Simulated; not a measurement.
# The hydrogen on a lattice site H_F in KF (Fm-3m) at charge −1, part 2 of 3

Wanted: the geometry of H_F at charge −1 in KF (Fm-3m), and the states that it brings. We take a cell of 54 host atoms with 1 F taken out and 1 H put in.

Plane-wave PAW DFT, PBEsol and HSE06; relaxation and single points of a defect supercell at fixed charge in a uniform background.

So far: Starting point; Relaxing the atoms, PBEsol.

## (3) Relaxing the atoms, HSE06

Level of this step: plane-wave PAW DFT, HSE06; relaxation of all atoms of a supercell at fixed charge in a uniform background; PAW set soft_1.

A change of functional changes the forces, most of all where a carrier localises, so the structure is relaxed again under HSE06.

The sampling is now the zone centre alone.

The input, qm1_M1.hrelax/input.yaml:

```yaml
crystal:
  checkpoint: "../qm1_M1.relax.run"
  host: checkpoint
total_charge: -1
basis:
  ecutwfc: 420
  xc_grid: 2
hamiltonian:
  xc: hse06
  pseudopotentials: { kind: paw, paw: { folder: soft_1 } }
kpoints:
  mp_grid: { grid: [1, 1, 1] }
magnetization:
  spin_polarized: true
  initial_magnetization: 1
  spin_locking: { lock_magnetization: hard }
scf:
  occupations: { method: fixed }
  max_iter: 80
output:
  forces: true
  charged_corrections:
    epsilon: 2.02
    static_epsilon: 6.21
    defect_position: [0.5, 0.5, 0.5]
relax:
  f_tol: 0.03
  max_steps: 40
  escape_saddle: false
checkpoint:
  read: "../qm1_M1.relax.run"
  write: "../qm1_M1.hrelax.run"
  compress: false
  write_wavefunctions: true
  write_every: 100000
```

Started as:

```
> dft run input.yaml --threads 8 --pin off --max-ram 18841MiB --backend cpu --events-out ev --progress --plain --runs-dir out
```

Numbers of over 12 decimals in the logs are rounded to 6 here.

Log:

```text
[...]
Warning: checkpoint.read: hamiltonian.xc differs: saved pbesol, current hse06; the SCF iterates under this deck's functional from the saved state
crystal.checkpoint: the structure is that of <dir>, a `relax` run, at its step 4: its result, under pbesol at a charge of -1 e; 54 atoms read, 0 with a starting moment; this deck's functional is hse06; crystal.structure_sha256 for this input is
exact exchange: scf.exx.singularity resolves to wigner_seitz, which cuts the screened interaction at the faces of the exchange supercell's Wigner-Seitz cell, so that each pair interacts once, at the shortest of its separations (the periodic images that this [...]
[...]
davidson cushion auto → on  (no smearing: the cushion is to keep the highest requested band from converging to the state above it; pin scf.eigensolver.cushion to override)
Crystal: 54 atoms, lattice volume = 1009.949 Å³
Basis set: ecut = 420 eV, 19795 PW (Γ), exchange–correlation on 160×160×160 points (8 copies of the dense FFT grid, shifted against one another)
Bands: 268, of which v1, the nominal top of the filled ones, is band 214 counted from 1 (213 counted from 0)
Symmetry: 1 space group operations
[...]
k-points: 1
[...]
Starting moments: Σ|m| = 1 μB on 54 of 54 sites; this step starts from the density that it was given
[...]
iter 1 solved again at ethr=2.78e-4 eV; its pass at ethr=1.00e-1 eV (dr2=1.19e0 eV) is discarded
[...]
SCF iter   8: F=-62614.671377 eV  HF=-62614.671377 eV  |F-HF|=2.44e-8  |Δ(HF+E_count)|=   1.62e-7  Δρ=1.29e-6 (↑1.29e-6 ↓1.24e-6)  dr2=3.52e-8  dr2_m=4.53e-9  M=1.000 μB ∫|m|=1.014 μB  ethr=6.57e-11  ⟨swp⟩=6.0  Hψ=1824  notcnv=0  defer=2
SCF 1 converged in 8 iterations: F = -62614.671377 eV  dr2 = 3.52e-8
[...]
Exchange kernel: α = 0.2500, screened, ω = 0.2079 Å⁻¹, Wigner–Seitz truncation, v(0) = 920.7640 eV·Å³, q-mesh 1×1×1, nearest image of the exchange supercell L = 11.26 Å, pair-density grid 45×45×45, without the augmentation charges, whose exchange is taken in [...]
Frozen-core exchange: fock
[...]
SCF iter   1: F=—  HF=-62633.569735 eV  |F-HF|=—  |Δ(HF+E_count)|=         —  Δρ=3.64e-3 (↑3.61e-3 ↓3.64e-3)  dr2=6.34e-1  dr2_m=9.45e-6  M=1.000 μB ∫|m|=1.020 μB  β_m=0.30  ethr=7.24e-5  ⟨swp⟩=5.0  Hψ=2922  notcnv=0
eigensolver tolerance schedule calibrated: the retry pair's looser diagonalisation under-reported the residual by θ = 0.50 (0.16/decade); [...]
SCF iter   2: F=—  HF=-62633.486615 eV  |F-HF|=—  |Δ(HF+E_count)|=   8.31e-2  Δρ=1.94e-3 (↑1.93e-3 ↓1.94e-3)  dr2=1.56e-1  dr2_m=2.92e-6  M=1.000 μB ∫|m|=1.019 μB  β_m=0.41  ethr=5.74e-5  ⟨swp⟩=3.0  Hψ=1379  notcnv=0
[...]
SCF iter   7: F=-62633.443509 eV  HF=-62633.443519 eV  |F-HF|=9.84e-6  |Δ(HF+E_count)|=   4.86e-5  Δρ=1.93e-5 (↑1.93e-5 ↓1.77e-5)  dr2=1.17e-5  dr2_m=7.53e-9  M=1.000 μB ∫|m|=1.017 μB  ethr=2.25e-8  ⟨swp⟩=5.0  Hψ=1590  notcnv=0
SCF 2 stopped early in 7 iterations: F = -62633.443509 eV  dr2 = 1.17e-5
  Residual-converged pass: ⟨swp⟩=3.0  Hψ=1495  notcnv=0  max |occ|·‖R‖ = 4.1e-6 eV (tolerance 6.7e-6 eV)  dr2=1.17e-5  dr2_m=7.70e-9  dr2_onsite=4.52e-7  max |Δocc| = 0.0e0
hybrid outer 1: dexx = +1.013e-1 eV, tail = 1.62e-4 eV
SCF iter   1: F=—  HF=-62633.444761 eV  |F-HF|=—  |Δ(HF+E_count)|=         —  Δρ=1.92e-5 (↑1.92e-5 ↓1.89e-5)  dr2=5.48e-6  dr2_m=1.79e-9  M=1.000 μB ∫|m|=1.017 μB  β_m=0.30  ethr=1.89e-7  ⟨swp⟩=3.0  Hψ=1336  notcnv=0
[...]
SCF iter   5: F=-62633.444762 eV  HF=-62633.444762 eV  |F-HF|=5.44e-8  |Δ(HF+E_count)|=   5.12e-8  Δρ=1.54e-6 (↑1.54e-6 ↓1.49e-6)  dr2=6.23e-8  dr2_m=8.00e-12  M=1.000 μB ∫|m|=1.017 μB  ethr=5.39e-11  ⟨swp⟩=3.5  Hψ=1187  notcnv=0
SCF 3 converged in 5 iterations: F = -62633.444762 eV  dr2 = 6.23e-8
[...]
hybrid outer 2: dexx = +1.913e-6 eV, tail = 1.72e-7 eV, Δε = 1.09e-3 eV (about 3.84e-5 eV left of the loop's levels), ΔF = 8.15e-4 eV/Å (tail 2.62e-4)
WARN: the filled states extend beyond the cell (their overlap across the Brillouin zone is 0.052, against 0 in a metal and nearly 1 for localised states). With one k-point a hybrid's gap, moments and forces can then be wrong. [...]
this state was not tested for a lower state beside it, because the functional holds exact exchange (a hybrid, or Hartree-Fock), whose exchange loop this test does not read (fock_operator); [...]
relax step   1: F+E_penalty+E_count = -62633.44476290 eV  Δ(F+E_penalty+E_count) = +0.000e0 eV  max|allowed force component| = 2.939e-2 eV/Å  Δτ_max = 0.0000 Å  (20 SCF iters, accepted)
hybrid SCF converged: 2 outer / 12 inner (+8 warm-up), last move |dexx| = 1.91e-6 eV, tail = 1.72e-7 eV
Magnetization: 1.0000 μB (214.0000 up, 213.0000 down)
Absolute magnetization: 1.0201 μB (∫|ρ↑−ρ↓|, with the PAW one-centre terms)
[...]
Per-site moments (μB) at R_I (Å): [(0.0043402, 1.093545), (0.00399425, 1.094479), (0.00446847, 1.094007), [... 51 left out ...]
Free energy (F): -62633.444763 eV
[...]
Internal energy: -62633.444763 eV  (E = F + TS)
E sigma→0 (E₀):  -62633.444763 eV
Fermi energy:    8.052093 (↑ 8.052093, ↓ 2.993551) eV
[...]
--- Forces (eV/Å), atoms counted from 1 ---
  atom   1  K     -0.00040567    -0.00027682    -0.00120865
  atom   2  F      0.00200453     0.00085169     0.00072897
  [... 25 atoms left out ...]
  atom  28  H      0.00060788     0.00064792    -0.00069016
  atom  29  K      0.00471753     0.00406469     0.02699542
  atom  30  F      0.00118466     0.00066050     0.00956108
  [... 2 atoms left out ...]
  atom  33  K      0.00425785     0.02938478     0.00430241
  [... 1 atom left out ...]
  atom  35  K     -0.02798286    -0.00315285    -0.00411555
  [... 4 atoms left out ...]
  atom  40  F      0.00417402    -0.00413304     0.00074689
  [... 4 atoms left out ...]
  atom  45  K      0.02857436     0.00419651     0.00281956
  atom  46  F      0.00826620     0.00201282     0.00089788
  atom  47  K     -0.00482555    -0.02790533    -0.00390125
  [... 3 atoms left out ...]
  atom  51  K     -0.00372570    -0.00342508    -0.02917073
  [... 3 atoms left out ...]
  max |Σ_I F_I| component: 3.09e-5 eV/Å
--- Charged-cell corrections in eV (Makov–Payne, q = -1.000 e, ε = 6.210) ---
[...]
E_corr1          = +0.333762  (monopole, q²α_M/2εL)
[...]
--- Band table (eV) ---
[...]
guard bands above this table: 25 of the run's 268 bands. The solve was not asked for them (output.publish_guard_bands: true or output.eigenvalues: true publishes all)
--- Relaxed structure (1 steps of the walk, 1 accepted, 0 SCFs on fresh bases) ---
  F+E_penalty+E_count = -62633.44476290 eV   max|allowed force component| = 2.939e-2 eV/Å
  atoms:
    - { symbol: K, position: [-0.000554, 0.000605, -0.000382] }
    - { symbol: F, position: [0.166045, 0.167126, 0.166278] }
    [... 25 atoms left out ...]
    - { symbol: H, position: [0.499451, 0.500603, 0.499552] }
    - { symbol: K, position: [0.330418, 0.331452, 0.668692] }
    - { symbol: F, position: [0.499248, 0.500328, 0.832821] }
    [... 2 atoms left out ...]
    - { symbol: K, position: [0.330269, 0.669638, 0.330550] }
    [... 1 atom left out ...]
    - { symbol: K, position: [0.330328, 0.669635, 0.668729] }
    [... 4 atoms left out ...]
    - { symbol: F, position: [0.832489, 0.167415, 0.499700] }
    [... 4 atoms left out ...]
    - { symbol: K, position: [0.668534, 0.331465, 0.330540] }
    - { symbol: F, position: [0.832485, 0.500454, 0.499487] }
    - { symbol: K, position: [0.668460, 0.331501, 0.668749] }
    [... 3 atoms left out ...]
    - { symbol: K, position: [0.668506, 0.669707, 0.330523] }
    [... 3 atoms left out ...]
```

Wall time 95 s (8 threads of Arm Neoverse V2, shared host); peak memory 2.9 GiB; 12 min of CPU time.

Hardly anything moved in the relaxation; the energy changed by under 0.2 meV an atom.

The largest force component ends at 0.0294 eV/Å, within the tolerance of 0.03 eV/Å.

## (4) Single point on the relaxed structure

Exact exchange opens the gap and lessens the self-interaction that spreads bound carriers; this run is a single point that starts from the saved hybrid relaxation. This run also reports how far each state near the gap is spread, and the spin density at the nuclei.

The sampling is now one point at (¼, ¼, ¼).

The input, qm1_M1.hybq/input.yaml:

```yaml
crystal:
  checkpoint: "../qm1_M1.hrelax.run"
  host: checkpoint
total_charge: -1
basis:
  ecutwfc: 420
  xc_grid: 2
hamiltonian:
  xc: hse06
  pseudopotentials: { kind: paw, paw: { folder: soft_1 } }
kpoints:
  mp_grid: { grid: [1, 1, 1], shift: [0.25, 0.25, 0.25] }
magnetization:
  spin_polarized: true
  initial_magnetization: 1
  spin_locking: { lock_magnetization: hard }
scf:
  occupations: { method: fixed }
  max_iter: 80
output:
  forces: true
  charged_corrections:
    epsilon: 2.02
    static_epsilon: 6.21
    defect_position: [0.5, 0.5, 0.5]
  eigenvalues: true
  eigenstates: { localisation: true }
  populations: true
  efg: {}
  write_density: true
  write_potential: true
  volumetric_format: npy
checkpoint:
  read: "../qm1_M1.hrelax.run"
  write: "../qm1_M1.hybq.run"
  compress: false
  write_wavefunctions: false
  write_every: 100000
```

Log:

```text
[...]
Warning: kpoints.mp_grid.shift: disabling space-group detection — at a shift other than 0 and half a step a hybrid functional's run that is held to the crystal's symmetry can end above its lowest state, and by default nothing tells of it, so the full k-mesh [...]
[...]
Crystal: 54 atoms, lattice volume = 1009.949 Å³
Basis set: ecut = 420 eV, 19795 PW (Γ), exchange–correlation on 160×160×160 points (8 copies of the dense FFT grid, shifted against one another)
Bands: 268, of which v1, the nominal top of the filled ones, is band 214 counted from 1 (213 counted from 0)
Symmetry: 1 space group operations
k-points: 1
[...]
Stability of the state it starts from, as read at its close in the collinear treatment: not read, because the functional holds exact exchange (a hybrid, or Hartree-Fock), whose exchange loop this test does not read (fock_operator); its run was given moments
[...]
--- Charged-cell corrections in eV (Makov–Payne, q = -1.000 e, ε = 2.020 of the electrons, 6.210 with the ions) ---
[...]
E_corr1          = +1.026070  (monopole, q²α_M/2εL)
  F Makov-Payne    = n/a  (the rows are of the electrons' constant alone; dft place-levels tells what screens the charge)
[...]
--- Band table (eV) ---
[...]
--- Löwdin populations: 54 sites ---
  site symbol       q [e]    m [muB]
     0      K      8.1650     0.0362
     1      F      7.8077     0.0044
  [... 25 atoms left out ...]
    27      H      1.6367     0.0228
    28      K      8.1793     0.0173
    29      F      7.8079     0.0038
  [... 2 atoms left out ...]
    32      K      8.1793     0.0173
  [... 1 atom left out ...]
    34      K      8.1793     0.0173
  [... 4 atoms left out ...]
    39      F      7.8077     0.0036
  [... 4 atoms left out ...]
    44      K      8.1793     0.0173
    45      F      7.8079     0.0038
    46      K      8.1793     0.0173
  [... 3 atoms left out ...]
    50      K      8.1793     0.0173
  [... 3 atoms left out ...]
  spilling = 0.004346 (of n_electrons = 427.000000)
[key lines of the parts left out:]
Magnetization: 1.0000 μB (214.0000 up, 213.0000 down)
Free energy (F): -62633.274405 eV
Fermi energy:    8.224985 (↑ 8.224985, ↓ 2.996560) eV
```

Run time: 4.7 min. Hardware: 8 threads; peak memory 4.8 GiB.

Under HSE06 at one point at (¼, ¼, ¼) the largest force component on this structure is 0.03 eV/Å.

From eigenstates.tsv, first k-point; energies on the run's zero. The participation number counts the atoms that a state is spread over, of 54; bands count from 0.

| spin | band | energy (eV) | occupation | participation | largest share on | share |
| --- | --- | --- | --- | --- | --- | --- |
| down | 207 | -0.157 | 1.00 | 18.5 | F52 | 0.09 |
| down | 208 | -0.157 | 1.00 | 18.4 | F20 | 0.08 |
| down | 209 | -0.154 | 1.00 | 20.8 | F36 | 0.07 |
| down | 210 | -0.121 | 1.00 | 22.7 | F36 | 0.06 |
| down | 211 | -0.121 | 1.00 | 22.7 | F36 | 0.06 |
| down | 212 | 2.997 | 1.00 | 1.5 | H28 | 0.83 |
| down | 213 | 8.456 | 0.00 | 53.0 | F4 | 0.02 |
| down | 214 | 9.657 | 0.00 | 49.7 | H28 | 0.05 |
| down | 215 | 10.018 | 0.00 | 20.8 | H28 | 0.14 |
| down | 216 | 10.018 | 0.00 | 20.8 | H28 | 0.14 |
| down | 217 | 10.328 | 0.00 | 35.3 | H28 | 0.09 |
| up | 208 | -0.162 | 1.00 | 18.3 | F36 | 0.08 |
| up | 209 | -0.162 | 1.00 | 20.9 | F36 | 0.07 |
| up | 210 | -0.126 | 1.00 | 22.8 | F36 | 0.06 |
| up | 211 | -0.126 | 1.00 | 22.8 | F36 | 0.06 |
| up | 212 | 2.939 | 1.00 | 1.4 | H28 | 0.83 |
| up | 213 | 8.225 | 1.00 | 52.9 | F4 | 0.02 |
| up | 214 | 9.587 | 0.00 | 50.6 | H28 | 0.04 |
| up | 215 | 9.979 | 0.00 | 22.8 | H28 | 0.13 |
| up | 216 | 9.979 | 0.00 | 22.8 | H28 | 0.13 |
| up | 217 | 10.271 | 0.00 | 37.8 | H28 | 0.08 |
| up | 218 | 10.437 | 0.00 | 36.0 | K1 | 0.08 |

Under HSE06 at one point at (¼, ¼, ¼), the highest filled state is spin up, spread over 53 of 54 atoms, and the lowest empty one, 0.23 eV above it, is spin down, spread over 53 of 54 atoms.

Löwdin populations of the atoms near the centre, and their excess over far atoms of the same element, which can also hold differences between inequivalent host sites (the log counts sites from 0):

| atom | distance from the centre (Å) | electrons | excess |
| --- | --- | --- | --- |
| H28 | 0.01 | 1.637 | - |
| K47 | 2.69 | 8.179 | 0.015 |
| K45 | 2.69 | 8.179 | 0.015 |
| K29 | 2.69 | 8.179 | 0.015 |
| K51 | 2.69 | 8.179 | 0.015 |
| K35 | 2.69 | 8.179 | 0.015 |
| K33 | 2.70 | 8.179 | 0.015 |
| F46 | 3.74 | 7.808 | 0.000 |

The largest moments in the atoms' spheres: H28 0.01, K15 0.01, K11 0.01, K39 0.01, K31 0.01, K23 0.01 μB.

Contact couplings A = (2/3) μ0 ge μB gN μN ρs / (2S h), for each element's most abundant magnetic isotope:

| atom | isotope | distance from the centre (Å) | contact spin density (e/Å³) | A (MHz) |
| --- | --- | --- | --- | --- |
| F4 | 19F | 6.49 | 0.382 | 238.2 |
| F8 | 19F | 6.50 | 0.382 | 238.1 |
| F52 | 19F | 6.50 | 0.382 | 238.0 |
| F20 | 19F | 6.50 | 0.382 | 237.9 |
| F48 | 19F | 6.50 | 0.382 | 237.9 |
| F36 | 19F | 6.50 | 0.381 | 237.7 |
| F42 | 19F | 5.30 | 0.347 | 216.6 |
| F18 | 19F | 5.31 | 0.347 | 216.6 |
| F50 | 19F | 5.31 | 0.347 | 216.5 |
| F6 | 19F | 5.31 | 0.347 | 216.5 |

Spin density in the ac plane at fractional y = 0.500, through the centre, with atoms of F and H within 0.45 Å of it.

Values in units of 1e-2 e/Å³, 13 rows by 16 columns, each cell a mean:
```
0.1 0.1 0.1 0.1 0.2 0.2 0.1 0.1 0.1 0.2 0.2 0.1 0.1 0.1 0.1 0.1
0.1 0.0 0.3 0.1 0.1 0.1 0.1 0.1 0.2 0.1 0.2 0.1 0.0 0.2 0.1 0.1
0.1 0.1 0.2 0.0 0.0 0.1 0.1 0.0 0.1 0.0 0.1 0.2 0.1 0.3 0.0 0.1
0.2 0.1 0.1 0.0 0.0 0.0 0.1 0.1 0.1 0.1 0.1 0.2 0.2 0.1 0.1 0.1
0.2 0.1 0.1 0.1 0.1 0.0 0.0 0.0 0.1 0.1 0.1 0.1 0.1 0.2 0.2 0.2
0.1 0.0 0.0 0.1 0.1 0.0 0.0 0.3 0.2 0.1 0.1 0.1 0.0 0.1 0.1 0.2
0.2 0.1 0.4 0.0 0.1 0.1 0.1 0.7 1.2 0.1 0.0 0.1 0.0 0.3 0.1 0.1
0.2 0.2 0.1 0.0 0.1 0.1 0.1 0.1 0.2 0.1 0.0 0.0 0.1 0.0 0.0 0.1
0.2 0.2 0.2 0.2 0.1 0.1 0.1 0.1 0.0 0.0 0.0 0.0 0.1 0.1 0.1 0.2
0.1 0.1 0.1 0.1 0.2 0.1 0.1 0.0 0.1 0.1 0.1 0.0 0.0 0.1 0.1 0.2
0.1 0.0 0.3 0.1 0.1 0.2 0.1 0.2 0.1 0.1 0.1 0.1 0.0 0.3 0.1 0.1
0.2 0.1 0.1 0.0 0.1 0.2 0.2 0.1 0.1 0.0 0.1 0.1 0.1 0.1 0.0 0.1
0.1 0.2 0.1 0.1 0.1 0.2 0.2 0.2 0.1 0.1 0.2 0.2 0.2 0.1 0.1 0.1
```
Columns run along a (11.3 Å), rows up along c (11.3 Å). Atoms in or near the plane, at fractional coordinates: F at (0.17, 0.17), F at (0.17, 0.50), F at (0.17, 0.83), F at (0.50, 0.17), H at (0.50, 0.50), F at (0.50, 0.83), F at (0.83, 0.17), F at (0.83, 0.50), F at (0.83, 0.83).

(Part 2 of 3 ends here.)

[Logs are printed without paths, hosts, clocks, repeated set-up lines and the standing remarks that a program may print on its own settings, such as how far it seeks lower states.]

[Hosts, paths, dates, database ids (printed as entryN), source tags and the programs' standing remarks are cut or masked in the printed files.]

[A defect's name tells the site on which it was built; relaxed atoms can leave that site.]

[For some hosts the program warned that the k-mesh of the response run may be too coarse for force constants and the static dielectric constant; such warnings are not shown here.]
